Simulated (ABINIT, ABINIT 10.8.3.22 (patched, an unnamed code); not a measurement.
**BP (P6_3mc): bands and cutoff in G0W0 with ABINIT**

What does each rung of G0W0 on BP (P6_3mc) cost, and what does it buy?

Method: LDA and many-body steps on it, plane waves, in ABINIT 10.8.3.22 (patched build).

### Step 1. The structure

It takes space group P6_3mc (No. 186, hexagonal). The conventional cell has a = 3.188 Å, b = 3.188 Å, c = 5.290 Å, α = 90.00°, β = 90.00°, γ = 120.00°. Nearest to B lie 4 P at 1.96 to 1.98 Å. P has 4 B at 1.96 to 1.98 Å nearest. Farther neighbours are not listed.

The cell and positions are those that the Materials Project relaxed with its own functionals (PBE, PBE+U or r2SCAN), kept fixed. This is not the form that BP usually takes at ambient conditions.

### Step 2. Empty states on the mesh, 3×3×2 mesh, 123 bands

This step: ABINIT 10.8.3.22 (patched build); DFT, LDA, plane waves, norm-conserving pseudopotentials.

The sums over transitions need many empty states on a uniform mesh; this step solves for them.

run.abi reads:

```
acell 3*1.0 Angstrom
rprim 
  3.188315636131 0.000000000018 0.000000000000
  -1.594157818081 2.761162336164 0.000000000000
  0.000000000000 0.000000000000 5.290073530000
ntypat 2
znucl 5 15
natom 4
typat 1 1 2 2
xred 
  0.666666666667 0.333333333333 0.500407340000
  0.333333333333 0.666666666667 0.000407340000
  0.666666666667 0.333333333333 0.874592660000
  0.333333333333 0.666666666667 0.374592660000
pp_dirpath "pseudos"
pseudos "B.upf, P.upf"
ecut 34
ngkpt 3 3 2
nshiftk 1
shiftk 0 0 0
kptopt 1
chksymbreak 0
iscf -2
irdden 1
istwfk *1
nband 123
nbdbuf 10
tolwfr 1e-09
nstep 60
prtvol 0
indata_prefix "in"
outdata_prefix "out"
tmpdata_prefix "tmp"
```

Launch:

```
$ abinit run.abi > log
```

Numbers of over 12 decimals in the logs are rounded to 6 here.

Log:

```text
.Version 10.8.3.22 of ABINIT. v10.8.2 released Aug 2026.

 Symmetries : space group P6_3 m c (#186); Bravais hP (primitive hexag.)
[... echo of the input left out ...]
== DATASET  1 ==================================================================
-   mpi_nproc: 1, omp_nthreads: -1 (-1 if OMP is not activated)

--- !DatasetInfo
iteration_state: {dtset: 1, }
dimensions: {natom: 4, nkpt: 6, mband: 123, nsppol: 1, nspinor: 1, nspden: 1, mpw: 2994, }
cutoff_energies: {ecut:  34.0, pawecutdg:  -1.0, }
[...]
3.23620    3.23620    3.24176    3.32329    3.32329    3.35372    3.35372    3.40668
   3.40668    3.42936    3.43548    3.44565    3.48049    3.48049    3.56261    3.57051
   3.57104    3.59598    3.60025
 prteigrs : prtvol=0 or 1, do not print more k-points.

== END DATASET(S) ==============================================================
================================================================================

 -outvars: echo values of variables after computation  --------
            nband         123
             nkpt           6
          spgroup         186
 [... the other variables as echoed above ...]

 Calculation completed.
```

It took 50 s on 1 MPI rank of Intel Xeon 6975P-C (Granite Rapids), shared host; peak memory 0.1 GiB.

This step gave:

- gap: 0.9249 eV
- k of the valence top: 0, 0, 0
- k of the conduction bottom: 0.3333, 0.3333, 0
- least direct gap: 2.730 eV
- k points computed: 6
- lowest point of the top converged band, above the valence top: 79.1215 eV

On this mesh the gap is 0.925 eV.

The density comes from a self-consistent run that is not shown.

### Step 3. Screening, 3×3×2 mesh, 21 bands, screening to 62.6 eV

The RPA dielectric matrix is built and inverted for each q.

This step: RPA screening on LDA, plane waves, norm-conserving pseudopotentials.

run.abi: that of step 2 with these lines changed.

```diff
@@ -22,10 +22,11 @@
 chksymbreak 0
-iscf -2
-irdden 1
 istwfk *1
-nband 123
-nbdbuf 10
-tolwfr 1e-09
-nstep 60
-prtvol 0
+occopt 1
+irdwfk 1
+optdriver 3
+nband 21
+ecuteps 2.3
+inclvkb 2
+awtr 1
+symchi 1
 indata_prefix "in"
```

Launch:

```
$ abinit run.abi > log
```

Log:

```text
.Version 10.8.3.22 of ABINIT. v10.8.2 released Aug 2026.

 Symmetries : space group P6_3 m c (#186); Bravais hP (primitive hexag.)
[... echo of the input left out ...]
== DATASET  1 ==================================================================
-   mpi_nproc: 1, omp_nthreads: -1 (-1 if OMP is not activated)

--- !DatasetInfo
iteration_state: {dtset: 1, }
dimensions: {natom: 4, nkpt: 6, mband: 21, nsppol: 1, nspinor: 1, nspden: 1, mpw: 2994, }
cutoff_energies: {ecut:  34.0, pawecutdg:  -1.0, }
electrons: {nelect:   1.60000000E+01, charge:   0.00000000E+00, occopt:   1.00000000E+00, tsmear:   1.00000000E-02, }

 SCREENING: Calculation of the susceptibility and dielectric matrices

 Based on a program developped by R.W. Godby, V. Olevano, G. Onida, and L. Reining.
 Incorporated in ABINIT by V. Olevano, G.-M. Rignanese, and M. Torrent.
.Using double precision arithmetic ; gwpc =  8

[... cell and pseudopotentials left out ...]
--------------------------------------------------------------------------------

 ==== K-mesh for the wavefunctions ====
 Number of points in the irreducible wedge :     6
[... list of points left out ...]
 Together with 12 symmetry operations and time-reversal symmetry
 yields    18 points in the full Brillouin Zone.

 ==== Q-mesh for the screening function ====
 Number of points in the irreducible wedge :     6
[... list of points left out ...]
 Together with 12 symmetry operations and time-reversal symmetry
 yields    18 points in the full Brillouin Zone.

 setmesh: FFT mesh size selected  =    18x   18x   36
          total number of points  =        11664

 vcoul_init : cutoff-mode = AUXILIARY_FUNCTION
 q-points for optical limit:   1
     1)      0.000010    0.000020    0.000030

- screening: taking advantage of time-reversal symmetry
- Maximum band index for partially occupied states nbvw = 8
- Remaining bands to be divided among processors   nbcw = 13
- Number of bands treated by each node ~13

 Number of electrons calculated from density =   16.0000; Expected =   16.0000
 average of density, n =  0.050911
 r_s =    1.6738
 omega_plasma =   21.7651 [eV]

 calculating chi0 at frequencies [eV] :
  1    0.000000E+00    0.000000E+00
  2    0.000000E+00    2.176506E+01

--------------------------------------------------------------------------------
  q-point number  1        q = ( 0.000000, 0.000000, 0.000000) [r.l.u.]
--------------------------------------------------------------------------------
[... chi0 elements left out ...]
 For q-point:  0.000010 0.000020 0.000030
  dielectric constant =  13.2864
  dielectric constant without local fields =  14.2481

  Average fulfillment of the sum rule on Im[epsilon] for q-point    1 :     37.61  [%]
[... wings left out ...]
  q-point number  2        q = ( 0.333333, 0.000000, 0.000000) [r.l.u.]
--------------------------------------------------------------------------------
[... chi0 elements left out ...]
  Average fulfillment of the sum rule on Im[epsilon] for q-point    2 :     51.47  [%]

 [... 4 further q-points ...]
```

It took 3.2 s on 1 MPI rank; peak memory 0.11 GiB.

Numbers from this step:

* ε∞ with local fields, on this mesh, along the program's q direction: 13.29
* the same without local fields: 14.25
* plasma frequency: 21.77 eV
* plane waves in the screening matrix: 43

Local fields lower ε∞ by 7 %. On a Γ-centred mesh this coarse the value itself is usually too large, while a short band sum pulls it down.

### Step 4. 21 bands, 62.6 eV

The self-energy is evaluated for the states that the input lists, and the levels follow from it, in one-shot runs by the linearised quasiparticle equation.

This step: G0W0 on LDA, plane waves, norm-conserving pseudopotentials.

run.abi: that of step 3 with these lines changed.

```diff
@@ -25,8 +25,17 @@
 irdwfk 1
-optdriver 3
+optdriver 4
 nband 21
+gwcalctyp 0
+ecutsigx 34
+symsigma 1
+nkptgw 2
+kptgw 
+  0.0000000000 0.0000000000 0.0000000000
+  0.3333333333 0.3333333333 0.0000000000
+bdgw 
+  7 10
+  6 11
 ecuteps 2.3
-inclvkb 2
-awtr 1
-symchi 1
+irdscr 1
+ppmodel 1
 indata_prefix "in"
```

Launch:

```
$ abinit run.abi > log
```

Log:

```text
.Version 10.8.3.22 of ABINIT. v10.8.2 released Aug 2026.

 Symmetries : space group P6_3 m c (#186); Bravais hP (primitive hexag.)
[... echo of the input left out ...]
== DATASET  1 ==================================================================
-   mpi_nproc: 1, omp_nthreads: -1 (-1 if OMP is not activated)

--- !DatasetInfo
iteration_state: {dtset: 1, }
dimensions: {natom: 4, nkpt: 6, mband: 21, nsppol: 1, nspinor: 1, nspden: 1, mpw: 2994, }
cutoff_energies: {ecut:  34.0, pawecutdg:  -1.0, }
electrons: {nelect:   1.60000000E+01, charge:   0.00000000E+00, occopt:   1.00000000E+00, tsmear:   1.00000000E-02, }

 SIGMA: Calculation of the GW corrections

 Based on a program developped by R.W. Godby, V. Olevano, G. Onida, and L. Reining.
 Incorporated in ABINIT by V. Olevano, G.-M. Rignanese, and M. Torrent.
.Using double precision arithmetic ; gwpc =  8

[... cell and pseudopotentials left out ...]
--------------------------------------------------------------------------------

 ==== K-mesh for the wavefunctions ====
 Number of points in the irreducible wedge :     6
[... list of points left out ...]
 Together with 12 symmetry operations and time-reversal symmetry
 yields    18 points in the full Brillouin Zone.

 ==== Q-mesh for screening function ====
 Number of points in the irreducible wedge :     6
[... list of points left out ...]
 Together with 12 symmetry operations and time-reversal symmetry
 yields    18 points in the full Brillouin Zone.

 vcoul_init : cutoff-mode = AUXILIARY_FUNCTION
 q-points for optical limit:   1
     1)      0.000010    0.000020    0.000030
 setmesh: FFT mesh size selected  =    27x   27x   54
          total number of points  =        39366

 Number of electrons calculated from density =   16.0000; Expected =   16.0000
 average of density, n =  0.050911
 r_s =    1.6738
 omega_plasma =   21.7651 [eV]

 === KS Band Gaps ===
  >>>> For spin  1
   Minimum direct gap =   2.7295 [eV], located at k-point      :   0.0000  0.0000  0.0000
   Fundamental gap    =   0.9250 [eV], Top of valence bands at :   0.0000  0.0000  0.0000
                                       Bottom of conduction at :   0.3333  0.3333  0.0000
 SIGMA fundamental parameters:
 PLASMON POLE MODEL  1
 number of plane-waves for SigmaX                 2973
 number of plane-waves for SigmaC and W             43
 number of plane-waves for wavefunctions          2973
 number of bands                                    21
 number of independent spin polarizations            1
 number of spinorial components                      1
 number of k-points in IBZ                           6
 number of q-points in IBZ                           6
 number of symmetry operations                      12
 number of k-points in BZ                           18
 number of q-points in BZ                           18
 number of frequencies for dSigma/dE                 9
 frequency step for dSigma/dE [eV]                0.25
 number of omega for Sigma on real axis              0
 max omega for Sigma on real axis  [eV]           0.00
 zcut for avoiding poles [eV]                     0.10

 EPSILON^-1 parameters (SCR file):
 dimension of the eps^-1 matrix on file             43
 dimension of the eps^-1 matrix used                43
 number of plane-waves for wavefunctions          2973
 number of bands                                    21
 number of q-points in IBZ                           6
 number of frequencies                               2
 number of real frequencies                          1
 number of imag frequencies                          1

 matrix elements of self-energy operator (all in [eV])

 Perturbative Calculation

--- !SelfEnergy_ee
iteration_state: {dtset: 1, }
kpoint     : [   0.000,    0.000,    0.000, ]
spin       : 1
KS_gap     :    2.730
QP_gap     :    3.600
Delta_QP_KS:    0.871
data: !SigmaeeData |
     Band     E0 <VxcDFT>   SigX SigC(E0)      Z dSigC/dE  Sig(E)    E-E0       E
        7   7.603 -13.385 -15.355   2.950   0.812  -0.231 -12.589   0.796   8.399
        8   7.603 -13.385 -15.355   2.950   0.812  -0.231 -12.589   0.796   8.399
        9  10.332 -11.841  -6.800  -3.003   0.818  -0.223 -10.174   1.666  11.999
       10  10.332 -11.841  -6.800  -3.003   0.818  -0.223 -10.174   1.666  11.999

--- !SelfEnergy_ee
iteration_state: {dtset: 1, }
kpoint     : [   0.333,    0.333,    0.000, ]
spin       : 1
KS_gap     :    5.738
QP_gap     :    6.784
Delta_QP_KS:    1.045
data: !SigmaeeData |
     Band     E0 <VxcDFT>   SigX SigC(E0)      Z dSigC/dE  Sig(E)    E-E0       E
        6   2.580 -12.132 -15.354   3.678   0.784  -0.275 -11.775   0.358   2.937
        7   2.580 -12.132 -15.354   3.678   0.784  -0.275 -11.775   0.358   2.937
        8   2.790 -12.129 -15.324   3.638   0.786  -0.273 -11.781   0.348   3.138
        9   8.528 -10.277  -5.701  -2.897   0.830  -0.205  -8.884   1.393   9.921
       10  14.875 -12.471  -5.829  -3.985   0.794  -0.259 -10.361   2.110  16.985
       11  14.875 -12.471  -5.829  -3.985   0.794  -0.259 -10.361   2.110  16.985

== END DATASET(S) ==============================================================
================================================================================

 -outvars: echo values of variables after computation  --------
           etotal      0.0000000000E+00
            nband          21
             nkpt           6
          spgroup         186
 [... the other variables as echoed above ...]

 Calculation completed.
```

Wall time 2.9 s (1 MPI rank); peak memory 0.11 GiB.

This step gave:

| Quantity | Value |
| --- | --- |
| G0W0 gap on the points computed | 1.522 eV |
| starting gap on the mesh | 0.9249 eV |
| k of the valence top | 0, 0, 0 |
| k of the conduction bottom | 0.3333, 0.3333, 0 |
| Z at the valence top | 0.812 |
| Z at the conduction bottom | 0.83 |
| least direct G0W0 gap on the computed points | 3.600 eV |

The gap on the mesh goes from 0.92 eV to 1.52 eV, a correction of +0.60 eV.

### Step 5. Screening, 3×3×2 mesh, 51 bands, screening to 114.3 eV

This step: RPA screening on LDA, plane waves, norm-conserving pseudopotentials.

run.abi: that of step 4 with these lines changed.

```diff
@@ -25,17 +25,8 @@
 irdwfk 1
-optdriver 4
-nband 21
-gwcalctyp 0
-ecutsigx 34
-symsigma 1
-nkptgw 2
-kptgw 
-  0.0000000000 0.0000000000 0.0000000000
-  0.3333333333 0.3333333333 0.0000000000
-bdgw 
-  7 10
-  6 11
-ecuteps 2.3
-irdscr 1
-ppmodel 1
+optdriver 3
+nband 51
+ecuteps 4.2
+inclvkb 2
+awtr 1
+symchi 1
 indata_prefix "in"
```

Launch:

```
$ abinit run.abi > log
```

Log:

```text
.Version 10.8.3.22 of ABINIT. v10.8.2 released Aug 2026.

 Symmetries : space group P6_3 m c (#186); Bravais hP (primitive hexag.)
[... echo of the input left out ...]
== DATASET  1 ==================================================================
-   mpi_nproc: 1, omp_nthreads: -1 (-1 if OMP is not activated)

--- !DatasetInfo
iteration_state: {dtset: 1, }
dimensions: {natom: 4, nkpt: 6, mband: 51, nsppol: 1, nspinor: 1, nspden: 1, mpw: 2994, }
cutoff_energies: {ecut:  34.0, pawecutdg:  -1.0, }
electrons: {nelect:   1.60000000E+01, charge:   0.00000000E+00, occopt:   1.00000000E+00, tsmear:   1.00000000E-02, }

 SCREENING: Calculation of the susceptibility and dielectric matrices

 Based on a program developped by R.W. Godby, V. Olevano, G. Onida, and L. Reining.
 Incorporated in ABINIT by V. Olevano, G.-M. Rignanese, and M. Torrent.
.Using double precision arithmetic ; gwpc =  8

[... cell and pseudopotentials left out ...]
--------------------------------------------------------------------------------

 ==== K-mesh for the wavefunctions ====
 Number of points in the irreducible wedge :     6
[... list of points left out ...]
 Together with 12 symmetry operations and time-reversal symmetry
 yields    18 points in the full Brillouin Zone.

 ==== Q-mesh for the screening function ====
 Number of points in the irreducible wedge :     6
[... list of points left out ...]
 Together with 12 symmetry operations and time-reversal symmetry
 yields    18 points in the full Brillouin Zone.

 setmesh: FFT mesh size selected  =    20x   20x   36
          total number of points  =        14400

 vcoul_init : cutoff-mode = AUXILIARY_FUNCTION
 q-points for optical limit:   1
     1)      0.000010    0.000020    0.000030

- screening: taking advantage of time-reversal symmetry
- Maximum band index for partially occupied states nbvw = 8
- Remaining bands to be divided among processors   nbcw = 43
- Number of bands treated by each node ~43

 Number of electrons calculated from density =   16.0000; Expected =   16.0000
 average of density, n =  0.050911
 r_s =    1.6738
 omega_plasma =   21.7651 [eV]

 calculating chi0 at frequencies [eV] :
  1    0.000000E+00    0.000000E+00
  2    0.000000E+00    2.176506E+01

--------------------------------------------------------------------------------
  q-point number  1        q = ( 0.000000, 0.000000, 0.000000) [r.l.u.]
--------------------------------------------------------------------------------
[... chi0 elements left out ...]
 For q-point:  0.000010 0.000020 0.000030
  dielectric constant =  12.9209
  dielectric constant without local fields =  14.2833

  Average fulfillment of the sum rule on Im[epsilon] for q-point    1 :     65.77  [%]
[... wings left out ...]
  q-point number  2        q = ( 0.333333, 0.000000, 0.000000) [r.l.u.]
--------------------------------------------------------------------------------
[... chi0 elements left out ...]
  Average fulfillment of the sum rule on Im[epsilon] for q-point    2 :     73.97  [%]

 [... 4 further q-points ...]
```

It took 7.6 s on 1 MPI rank; peak memory 0.15 GiB.

Numbers from this step:

```
ε∞ with local fields, on this mesh, along the program's q direction : 12.92
the same without local fields                                       : 14.28
plasma frequency                                                    : 21.77 eV
plane waves in the screening matrix                                 : 135
```

(Continued in part 2 of 2.)

[Paths, hosts, dates, memory and timing lines, banners, echoed tables and standing remarks are left out of the program output.]

[Logs are printed without paths, hosts, clocks, repeated set-up lines and the standing remarks that a program may print on its own settings, such as how far it seeks lower states.]

[Runs of the session that timed out or met a known fault of the program may be left out.]

[Hosts, paths, dates, database ids (printed as entryN), source tags and the programs' standing remarks are cut or masked in the printed files.]

[G0W0 gaps are taken among the corrected bands and points alone; a level outside them can change the order at an edge.]

[Where the unnamed code stands beside ABINIT at settings called matched, ABINIT's density can come from a denser mesh and the files from another edition; pairs whose starting gaps differed by over 0.03 eV were left out, so agreement reads better than it is.]
